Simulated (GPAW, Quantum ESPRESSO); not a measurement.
# AlHO2 (delta-AlOOH, Pmn2_1): the O K absorption edge, part 3 of 6

Do two independent programs agree on the O K edge of AlHO2 (delta-AlOOH, Pmn2_1)? The same cell and functional are run with XSpectra and with GPAW.

Quantum ESPRESSO 7.5 and GPAW 26.7.0; core-hole supercells, plane-wave PAW LDA.

So far. Step 2 (Ground state of the crystal (Quantum ESPRESSO)): The mesh shows a gap of 5.95 eV, so the hole is first treated in a charged cell, without the excited electron. Step 3 (Spectrum without a core hole, O atom 3 (Quantum …): Main maxima below 24 eV (height): 8.4 eV (3.16), 13.6 eV (0.56), 17.6 eV (0.55) and 22.3 eV (0.75). A K edge sees empty p states on the absorber.

### Step 8. Spectrum with FCH, O atom 3 (Quantum ESPRESSO)

Level of this step: X-ray absorption near-edge structure, plane-wave PAW LDA, one-electron final states by a Lanczos continued fraction (Quantum ESPRESSO).

The Lanczos recursion gives the spectrum without computing empty bands; each polarisation needs a run of its own on the full k mesh. xe0 is set between filled and empty states, and states below it are cut. The file of filecore holds the core orbital, taken from the hole-free data set.

File xspectra.in:

```
&input_xspectra
   calculation='xanes_dipole', edge='K'
   prefix='x', outdir='tmp', xiabs=2, xe0=9.2708
   xonly_plot=.false., x_save_file='xanes.sav'
   xniter=3000, xcheck_conv=20, xerror=0.005
   xcoordcrys=.false., xepsilon(1)=1, xepsilon(2)=0, xepsilon(3)=0
/
&plot
   xnepoint=413, xemin=-10, xemax=45, terminator=.true., cut_occ_states=.true.
   xgamma=0.4
/
&pseudos
   filecore='../O.wfc'
/
&cut_occ
   cut_desmooth=0.1, cut_stepl=0.05, cut_stepu=0.05, cut_ierror=1e-5
/
4 4 4 0 0 0
```

xspectra_1.in, as its differences from xspectra.in of step 8:

```diff
@@ -5,3 +5,3 @@
    xniter=3000, xcheck_conv=20, xerror=0.005
-   xcoordcrys=.false., xepsilon(1)=1, xepsilon(2)=0, xepsilon(3)=0
+   xcoordcrys=.false., xepsilon(1)=0, xepsilon(2)=1, xepsilon(3)=0
 /
```

xspectra_2.in, as its differences from xspectra_1.in of step 8:

```diff
@@ -5,3 +5,3 @@
    xniter=3000, xcheck_conv=20, xerror=0.005
-   xcoordcrys=.false., xepsilon(1)=0, xepsilon(2)=1, xepsilon(3)=0
+   xcoordcrys=.false., xepsilon(1)=0, xepsilon(2)=0, xepsilon(3)=1
 /
```

Started as:

```console
$ OMP_NUM_THREADS=1 mpirun --oversubscribe --bind-to none -np 4 xspectra.x -nk 4 -in xspectra.in > xspectra.out
```

The log of the run:

```text
     [... banner and references ...]
Reading input_file

     calculation: xanes_dipole

     xepsilon  [cartesian coordinates]:   1.000000   0.000000   0.000000

     xonly_plot: FALSE
        => complete calculation: Lanczos + spectrum plot

     filecore (core-wavefunction file): ../O.wfc

     main plot parameters:
        cut_occ_states: TRUE
        gamma_mode:  constant
        -> using xgamma [eV]:  0.40
        xemin [eV]: -10.00
        xemax [eV]:  45.00
        xnepoint:  413
        xe0 [eV]:   9.270800 (energy zero read in input file)

     WARNING: variable ef_r is obsolete

                      Reading SCF save directory: x.save

     tmp/x.save/

     Exchange-correlation= PZ
                           (   1   1   0   0   0   0   0)

     G-vector sticks info

                           Getting the Fermi energy

     From SCF save directory:
        ehomo [eV]:    6.5311 (highest occupied level)
        elumo [eV]:   12.0104 (lowest occupied level)
        ef    [eV]:    6.5311

     -> ef (in eV) will be written in x_save_file

                           Energy zero of the spectrum

     -> ef will NOT be used as energy zero of the spectrum
       (because xe0 read in input file)

     G-vector sticks info

     bravais-lattice index     =            0
     lattice parameter (alat)  =      11.9593  a.u.
     unit-cell volume          =    1521.7539 (a.u.)^3
     number of atoms/cell      =           32
     number of atomic types    =            4
     number of electrons       =       128.00
     number of Kohn-Sham states=           68
     kinetic-energy cutoff     =      50.0000  Ry
     charge density cutoff     =     360.0000  Ry
     Exchange-correlation= PZ
                           (   1   1   0   0   0   0   0)

     celldm(1)=  11.959292  celldm(2)=   0.000000  celldm(3)=   0.000000
     celldm(4)=   0.000000  celldm(5)=   0.000000  celldm(6)=   0.000000

     crystal axes: (cart. coord. in units of alat)
               a(1) = (   0.000000   0.667475   0.744633 )
               a(2) = (   0.000000  -0.667475   0.744633 )
               a(3) = (   0.894996  -0.667475   0.000000 )

     reciprocal axes: (cart. coord. in units 2 pi/alat)
               b(1) = (  0.558662  0.749092  0.671472 )
               b(2) = ( -0.558662 -0.749092  0.671472 )
               b(3) = (  1.117323  0.000000 -0.000000 )

     PseudoPot. #1 for Al:     Pseudo is Projector augmented-wave + core cor, Zval =  3.0

     ../pp/O.lda-n-kjpaw-1sch.UPF
     Pseudo is Projector augmented-wave + core cor, Zval =  7.0
     Shape of augmentation charge: PSQ
     Using radial grid of 1095 points,  4 beta functions with:
                l(1) =   0
                l(2) =   0
                l(3) =   1
                l(4) =   1
     Q(r) pseudized with 0 coefficients

     ../pp/O.lda-n-kjpaw.UPF
     Pseudo is Projector augmented-wave + core cor, Zval =  6.0
     Shape of augmentation charge: PSQ
     Using radial grid of 1095 points,  4 beta functions with:
                l(1) =   0
                l(2) =   0
                l(3) =   1
                l(4) =   1
     Q(r) pseudized with 0 coefficients

     ../pp/H.lda-n-kjpaw.UPF
     Pseudo is Projector augmented-wave, Zval =  1.0
     Shape of augmentation charge: PSQ
     Using radial grid of  929 points,  2 beta functions with:
                l(1) =   0
                l(2) =   0
     Q(r) pseudized with 0 coefficients

     atomic species   valence    mass     pseudopotential
     Al                3.00     1.00000     Al( 1.00)
     O0                7.00     1.00000     O ( 1.00)
     O                 6.00     1.00000     O ( 1.00)
     H                 1.00     1.00000     H ( 1.00)

      2 Sym. Ops. (no inversion) found

   Cartesian axes

     site n.     atom                  positions (alat units)
         1        Al     tau(   1) = (   0.2237491  -0.4839859   1.1169488  )
         2        Al     tau(   2) = (   0.2237491  -0.4839859   0.3723163  )
[...]
k(    4) = (   0.8379923   0.0000000   0.0000000), wk =   0.0312500
        k(    5) = (  -0.1396654  -0.1872730   0.1678680), wk =   0.0312500
[...]
k(   62) = (   0.2793308   0.0000000   1.0072082), wk =   0.0312500
        k(   63) = (   0.5586615   0.0000000   1.0072082), wk =   0.0312500
        k(   64) = (   0.8379923   0.0000000   1.0072082), wk =   0.0312500

     Dense  grid:   175417 G-vectors     FFT dimensions: (  80,  80,  90)

     Smooth grid:    72635 G-vectors     FFT dimensions: (  60,  60,  64)

     The potential is recalculated from file :
     tmp/x.save/charge-density

     Starting wfcs are  104 atomic wfcs
     Checking if some PAW data can be deallocated...

               Reading core wavefunction file for the absorbing atom

     ../O.wfc successfully read

                              Attributing the PAW radii
                     for the absorbing atom [units: Bohr radius]

        PAW proj 1: r_paw(l= 0)= 1.95  (1.5*r_cut)
        PAW proj 2: r_paw(l= 0)= 1.95  (1.5*r_cut)
        PAW proj 3: r_paw(l= 1)= 2.03  (1.5*r_cut)
        PAW proj 4: r_paw(l= 1)= 2.03  (1.5*r_cut)

        NB: The calculation will not necessary use all these r_paw values.
            - For a edge in the electric-dipole approximation,
              only the r_paw(l=1) values are used.
            - For a K edge in the electric-quadrupole approximation,
              only the r_paw(l=2) values are used.

            - For a L2 or L3 edge in the electric-quadrupole approximation,

              all projectors (s, p and d) are used.

     init_gipaw_1: projectors nearly linearly dependent:
     ntyp =  4, l/n1/n2 =  0 2 1  0.99769426

                          Starting XANES calculation
                     in the electric dipole approximation

     Method of calculation based on the Lanczos recursion algorithm
        - STEP 1: Construction of a kpoint-dependent Lanczos basis,
          in which the Hamiltonian is tridiagonal (each 'iter'
          corresponds to the calculation of one more Lanczos vector)
        - STEP 2: Calculation of the cross-section as a continued fraction
          averaged over the k-points.

     ... Begin STEP 1 ...

        Radial transition matrix element(s) used in the calculation of the
        initial vector of the Lanczos basis (|tilde{phi}_abs> normalized)
        | For PAW proj. (l=1) #1: radial matrix element =   0.161351071
        | For PAW proj. (l=1) #2: radial matrix element =   0.207521030

NB: the    16 k-point are not all listed below because npool=  4
        |-------------------------------------------------------------
        ! k-point #     1:  ( 0.0000,  0.0000,  0.0000),  0.0312,   1
        |-------------------------------------------------------------
 okvan= T
        |   Norm of the initial Lanczos vector: 0.11106049E+00
        |   Estimated error at iter     20:   1.00499940
        |   Estimated error at iter     40:   0.34481589
        |   Estimated error at iter     60:   0.15339094
        |   Estimated error at iter     80:   0.11367876
        |   Estimated error at iter    100:   0.07660002
[...]
!   => CONVERGED at iter    340 with error=  0.00413568
        |-------------------------------------------------------------
        ! k-point #     2:  ( 0.2793,  0.0000,  0.0000),  0.0312,   1
        |-------------------------------------------------------------
 okvan= T
        |   Norm of the initial Lanczos vector: 0.11106432E+00
[...]
!   => CONVERGED at iter    440 with error=  0.00359700
        |-------------------------------------------------------------
     [... 13 further k-points ...]
        ! k-point #    16:  ( 0.4190, -0.5618,  0.5036),  0.0312,   1
        |-------------------------------------------------------------
 okvan= T
        |   Norm of the initial Lanczos vector: 0.11106030E+00
[...]
|   Estimated error at iter    340:   0.00909825
        |   Estimated error at iter    360:   0.00730417
        |   Estimated error at iter    380:   0.01051062
        !   => CONVERGED at iter    400 with error=  0.00433891

     Results of STEP 1 successfully written in x_save_file
     x_save_file name:
     ->  xanes.sav
     x_save_file version:  2

     ... End STEP 1 ...

     ... Begin STEP 2 ...

     The spectrum is calculated using the following parameters:
        xe0 [eV]:    9.2708
        the occupied states are elimintate from the spectrum
        xemin [eV]: -10.00
        xemax [eV]:  45.00
        xnepoint:  413
        constant broadening parameter [eV]:    0.400
        Core level energy [eV]:  -543.1
         (from electron binding energy of neutral atoms in X-ray data booklet)

     Cross-section successfully written in xanes.dat

     ... End STEP 2 ...

                                END JOB XSpectra
```

The job ended after 5.1 min (4 MPI ranks of Arm Neoverse V1, shared host; peak memory 0.19 GiB; 20 min of CPU time).

The O K spectrum, O atom 3, full core hole (charged cell) (energy from the lowest empty level; intensity scaled to a mean of 1 over the first 20 eV; the points at xe0, where the cut of filled states can leave a spike, are interpolated; polarised curves are means over the symmetry-equivalent atoms):

| E (eV) | isotropic | ε ∥ x | ε ∥ y | ε ∥ z |
| --- | --- | --- | --- | --- |
| -2.00 | 0.06 | 0.05 | 0.07 | 0.06 |
| -1.25 | 0.08 | 0.07 | 0.09 | 0.08 |
| -0.50 | 0.11 | 0.09 | 0.12 | 0.12 |
| 0.25 | 0.18 | 0.15 | 0.21 | 0.20 |
| 1.00 | 0.36 | 0.27 | 0.40 | 0.40 |
| 1.75 | 0.73 | 0.57 | 0.81 | 0.82 |
| 2.50 | 2.08 | 1.87 | 2.13 | 2.25 |
| 3.25 | 3.79 | 3.58 | 4.09 | 3.70 |
| 4.00 | 2.72 | 2.38 | 3.30 | 2.49 |
| 4.75 | 2.35 | 1.88 | 2.94 | 2.23 |
| 5.50 | 1.95 | 1.59 | 1.95 | 2.31 |
| 6.25 | 1.97 | 1.45 | 2.43 | 2.02 |
| 7.00 | 2.03 | 1.67 | 2.49 | 1.94 |
| 7.75 | 1.37 | 1.09 | 1.89 | 1.14 |
| 8.50 | 1.01 | 0.85 | 1.24 | 0.95 |
| 9.25 | 0.71 | 0.72 | 0.79 | 0.61 |
| 10.00 | 0.57 | 0.56 | 0.61 | 0.53 |
| 10.75 | 0.41 | 0.40 | 0.38 | 0.46 |
| 11.50 | 0.30 | 0.31 | 0.23 | 0.36 |
| 12.25 | 0.23 | 0.29 | 0.16 | 0.24 |
| 13.00 | 0.31 | 0.50 | 0.16 | 0.27 |
| 13.75 | 0.37 | 0.63 | 0.17 | 0.31 |
| 14.50 | 0.35 | 0.51 | 0.21 | 0.34 |
| 15.25 | 0.38 | 0.40 | 0.30 | 0.42 |
| 16.00 | 0.40 | 0.36 | 0.41 | 0.43 |
| 16.75 | 0.40 | 0.35 | 0.44 | 0.40 |
| 17.50 | 0.44 | 0.36 | 0.53 | 0.44 |
| 18.25 | 0.48 | 0.43 | 0.53 | 0.48 |
| 19.00 | 0.46 | 0.46 | 0.50 | 0.42 |
| 19.75 | 0.52 | 0.56 | 0.54 | 0.46 |
| 20.50 | 0.54 | 0.60 | 0.47 | 0.54 |
| 21.25 | 0.52 | 0.57 | 0.43 | 0.57 |
| 22.00 | 0.61 | 0.68 | 0.59 | 0.55 |
| 22.75 | 0.57 | 0.64 | 0.58 | 0.49 |
| 23.50 | 0.41 | 0.48 | 0.39 | 0.37 |
| 24.25 | 0.33 | 0.40 | 0.29 | 0.32 |
| 25.00 | 0.35 | 0.42 | 0.31 | 0.33 |
| 25.75 | 0.41 | 0.49 | 0.35 | 0.38 |
| 26.50 | 0.42 | 0.52 | 0.33 | 0.42 |
| 27.25 | 0.44 | 0.55 | 0.34 | 0.42 |
| 28.00 | 0.48 | 0.60 | 0.40 | 0.44 |
| 28.75 | 0.44 | 0.54 | 0.38 | 0.40 |
| 29.50 | 0.45 | 0.52 | 0.38 | 0.46 |
| 30.25 | 0.60 | 0.73 | 0.49 | 0.59 |
| 31.00 | 0.66 | 0.80 | 0.55 | 0.63 |
| 31.75 | 0.56 | 0.58 | 0.52 | 0.58 |

Main maxima below 24 eV (height): 3.3 eV (3.83), 6.8 eV (2.09) and 22.4 eV (0.64). 

The hole costs E(hole) − E(ground) = 526.47 eV, and the lowest empty level of the hole cell lies at 12.01 eV, which puts the zero at 538.48 eV. One term is added: -8.83 eV, since the hole is spin-paired here and a spin-polarised one costs that much less in the free atom (computed apart). The photon energy is then 529.65 eV. The functional and the charged cell's background leave an error in such absolute values: in the free atom LDA prices this hole 4.1 eV below PBE (computed apart), and PBE is itself good to a few eV.

### Step 9. Another broadening

The final state's lifetime shortens with energy, so measured features broaden above the edge; the saved Lanczos coefficients are redrawn with a width that grows.

File xspectra_plot.in:

```
&input_xspectra
   calculation='xanes_dipole', edge='K'
   prefix='x', outdir='tmp', xiabs=2, xe0=9.2708
   xonly_plot=.true., x_save_file='xanes.sav'
   xniter=3000, xcheck_conv=20, xerror=0.005
   xcoordcrys=.false., xepsilon(1)=1, xepsilon(2)=0, xepsilon(3)=0
/
&plot
   xnepoint=413, xemin=-10, xemax=45, terminator=.true., cut_occ_states=.true.
   gamma_mode='variable', gamma_energy(1)=4, gamma_energy(2)=25, gamma_value(1)=0.3, gamma_value(2)=2.5
/
&pseudos
   filecore='../O.wfc'
/
&cut_occ
   cut_desmooth=0.1, cut_stepl=0.05, cut_stepu=0.05, cut_ierror=1e-5
/
4 4 4 0 0 0
```

Started as:

```console
$ OMP_NUM_THREADS=1 xspectra.x -in xspectra_plot.in > xspectra_plot.out
```

The log of the run:

```text
     [... banner and references ...]
Reading input_file
     -------------------------------------------------------------------------

     calculation: xanes_dipole

     xonly_plot: TRUE
        => only the spectrum plot

     main plot parameters:
        cut_occ_states: TRUE
        gamma_mode:  variable
        -> first, constant up to point ( 4.00, 0.30) [eV]
        -> then, linear up to point (25.00, 2.50) [eV]
        -> finally, constant up to xemax
        xemin [eV]: -10.00
        xemax [eV]:  45.00
        xnepoint:  413
[...]
xemin [eV]: -10.00
        xemax [eV]:  45.00
        xnepoint:  413
        energy-dependent broadening parameter:
         -> first, constant up to point ( 4.00, 0.30) [eV]
         -> then, linear up to point (25.00, 2.50) [eV]
         -> finally, constant up to xemax
        Core level energy [eV]:  -543.1
         (from electron binding energy of neutral atoms in X-ray data booklet)

     Cross-section successfully written in xanes.dat

     -------------------------------------------------------------------------
                                END JOB XSpectra
     -------------------------------------------------------------------------
[key lines of the parts left out:]
Fermi level [eV]:   6.5311
```

It took 3.6 s on 1 MPI rank; peak memory 0.05 GiB.

With a Lorentzian half width 0.3 eV up to 4 eV, rising linearly to 2.5 eV at 25 eV (counted from xe0, 2.7 eV below the zero used here), the maxima are 3.3 eV (3.44).

### Step 10. Supercell with XCH, O atom 3 (Quantum ESPRESSO)

The holes are 6.3 Å apart. The excited electron is kept in the cell, where it fills the lowest empty states and screens the hole.

Changed against the first core-hole run: core hole to XCH.

File scf.in:

```
&control
   calculation='scf', prefix='x', pseudo_dir='../pp', outdir='tmp', tprnfor=.true.
/
&system
   ibrav=0, nat=32, ntyp=4, nbnd=80
   ecutwfc=50, ecutrho=360
   occupations='smearing', smearing='gaussian', degauss=0.003
/
&electrons
   conv_thr=3.2e-07, electron_maxstep=120
   mixing_beta=0.5
/
ATOMIC_SPECIES
Al 1.0 Al.lda-nl-kjpaw.UPF
O0 1.0 O.lda-n-kjpaw-1sch.UPF
O 1.0 O.lda-n-kjpaw.UPF
H 1.0 H.lda-n-kjpaw.UPF
CELL_PARAMETERS angstrom
  0.00000000 4.22417000 4.71247000
  0.00000000 -4.22417000 4.71247000
  5.66406000 -4.22417000 0.00000000
ATOMIC_POSITIONS crystal
Al   0.51245000 0.98755000 0.25000000
Al   0.01245000 0.48755000 0.25000000
Al   0.26245000 0.23755000 0.75000000
Al   0.76245000 0.73755000 0.75000000
Al   0.36255000 0.63745000 0.00000000
Al   0.86255000 0.13745000 0.00000000
Al   0.11255000 0.88745000 0.50000000
Al   0.61255000 0.38745000 0.50000000
O0   0.05110000 0.80190000 0.25000000
O    0.55110000 0.30190000 0.25000000
O    0.80110000 0.05190000 0.75000000
O    0.30110000 0.55190000 0.75000000
O    0.17690000 0.17610000 0.00000000
O    0.67690000 0.67610000 0.00000000
O    0.92690000 0.42610000 0.50000000
O    0.42690000 0.92610000 0.50000000
O    0.45235000 0.70365000 0.25000000
O    0.95235000 0.20365000 0.25000000
O    0.20235000 0.95365000 0.75000000
O    0.70235000 0.45365000 0.75000000
O    0.57865000 0.07735000 0.00000000
O    0.07865000 0.57735000 0.00000000
O    0.32865000 0.32735000 0.50000000
O    0.82865000 0.82735000 0.50000000
H    0.71660000 0.26680000 0.25000000
H    0.21660000 0.76680000 0.25000000
H    0.46660000 0.51680000 0.75000000
H    0.96660000 0.01680000 0.75000000
H    0.64180000 0.84160000 0.00000000
H    0.14180000 0.34160000 0.00000000
H    0.39180000 0.09160000 0.50000000
H    0.89180000 0.59160000 0.50000000
K_POINTS automatic
4 4 4 0 0 0
```

Started as:

```console
$ OMP_NUM_THREADS=1 mpirun --oversubscribe --bind-to none -np 4 pw.x -nk 4 -in scf.in > scf.out
```

The log of the run:

```text
     [... banner and references ...]
[banner, memory and clock lines left out]
using ibrav=0 with symmetry is DISCOURAGED, use correct ibrav instead

     G-vector sticks info

     bravais-lattice index     =            0
     lattice parameter (alat)  =      11.9593  a.u.
     unit-cell volume          =    1521.7539 (a.u.)^3
     number of atoms/cell      =           32
     number of atomic types    =            4
     number of electrons       =       129.00
     number of Kohn-Sham states=           80
     kinetic-energy cutoff     =      50.0000  Ry
     charge density cutoff     =     360.0000  Ry
     scf convergence threshold =      3.2E-07
     mixing beta               =       0.5000
     number of iterations used =            8  plain     mixing
     Exchange-correlation= SLA  PZ   NOGX NOGC
                           (   1   1   0   0   0   0   0)

     celldm(1)=  11.959292  celldm(2)=   0.000000  celldm(3)=   0.000000
     celldm(4)=   0.000000  celldm(5)=   0.000000  celldm(6)=   0.000000

     crystal axes: (cart. coord. in units of alat)
               a(1) = (   0.000000   0.667475   0.744633 )
               a(2) = (   0.000000  -0.667475   0.744633 )
               a(3) = (   0.894996  -0.667475   0.000000 )

     reciprocal axes: (cart. coord. in units 2 pi/alat)
               b(1) = (  0.558662  0.749092  0.671472 )
               b(2) = ( -0.558662 -0.749092  0.671472 )
               b(3) = (  1.117323  0.000000 -0.000000 )

     PseudoPot. #1 for Al:     Pseudo is Projector augmented-wave + core cor, Zval =  3.0

     ../pp/O.lda-n-kjpaw-1sch.UPF
     Pseudo is Projector augmented-wave + core cor, Zval =  7.0
[...]
iteration # 14     ecut=    50.00 Ry     beta= 0.50
     Davidson diagonalization with overlap
     ethr =  3.25E-10,  avg # of iterations =  6.0

     End of self-consistent calculation

          k = 0.0000 0.0000 0.0000 (  9069 PWs)   bands (ev):

   -17.3427 -12.9351 -11.5511 -11.5321 -11.5088 -11.4706 -11.4521 -11.1050
   -10.5248 -10.2651 -10.2428 -10.1348 -10.0868  -9.8262  -9.5082  -9.4920
    -4.1141  -2.6973  -2.2603  -0.9934   0.2936   0.3256   0.4315   0.5259
[...]
12.0555  15.1700  15.2747  15.5675  15.6713  15.9115  15.9496  16.4866
    16.5961  16.6982  16.8245  16.8983  16.9576  17.0314  17.2607  17.2791

     [... bands of 23 further k-points ...]

     the Fermi energy is    13.5363 ev

!    total energy              =    -975.19616275 Ry
     total all-electron energy =     -6237.450373 Ry
     estimated scf accuracy    <       0.00000024 Ry
     smearing contrib. (-TS)   =      -0.00021785 Ry
     internal energy E=F+TS    =    -975.19594490 Ry

     The total energy is F=E-TS. E is the sum of the following terms:
     one-electron contribution =    -112.67951405 Ry
     hartree contribution      =     147.72000056 Ry
     xc contribution           =    -149.26391844 Ry
     ewald contribution        =    -463.69537544 Ry
     one-center paw contrib.   =    -397.27713754 Ry

     convergence has been achieved in  14 iterations

     Forces acting on atoms (cartesian axes, Ry/au):

     atom    1 type  1   force =     0.00000000   -0.01478427    0.00699948
     atom    2 type  1   force =     0.00000000    0.05207744   -0.08520198
     atom    3 type  1   force =     0.00022911   -0.00586395   -0.00890766
[...]
atom   31 type  4   force =    -0.00033385   -0.00697054    0.00723208
     atom   32 type  4   force =     0.00421051   -0.00917187    0.00273674

     Total force =     0.276044     Total SCF correction =     0.000390

     XML data file, charge density, pseudopotentials, collected wavefunctions
```

Wall time 4.3 min (4 MPI ranks); peak memory 0.32 GiB.

Energy with the hole: -84864.836 eV, cores included.

### Step 11. Excitation energy, O atom 3 (Quantum ESPRESSO)

With the excited electron kept in the cell the system stays neutral, and the energy difference is an excitation energy by itself. In a small cell that electron takes up a good share of the lowest empty band, or all of one, which shifts the value from the true onset.

The total-energy difference is 539.53 eV. With the free-atom term of -8.83 eV for this edge, the photon energy is 530.70 eV.

(Part 3 of 6 ends here.)

[Banner, clock and machine lines of the logs are left out without a mark of their own.]

[Logs are printed without paths, hosts, clocks, repeated set-up lines and the standing remarks that a program may print on its own settings, such as how far it seeks lower states.]

[Hosts, paths, dates, database ids (printed as entryN), source tags and the programs' standing remarks are cut or masked in the printed files.]

[Lists of maxima count a maximum above −3 eV only where it reaches 4 % of the highest in the window and stands out from its surroundings by 2 % of it (1.5 % where it reaches 55 %); shoulders and weaker maxima are passed over, and of the rest the first, up to two pre-edge ones and the few strongest are named.]
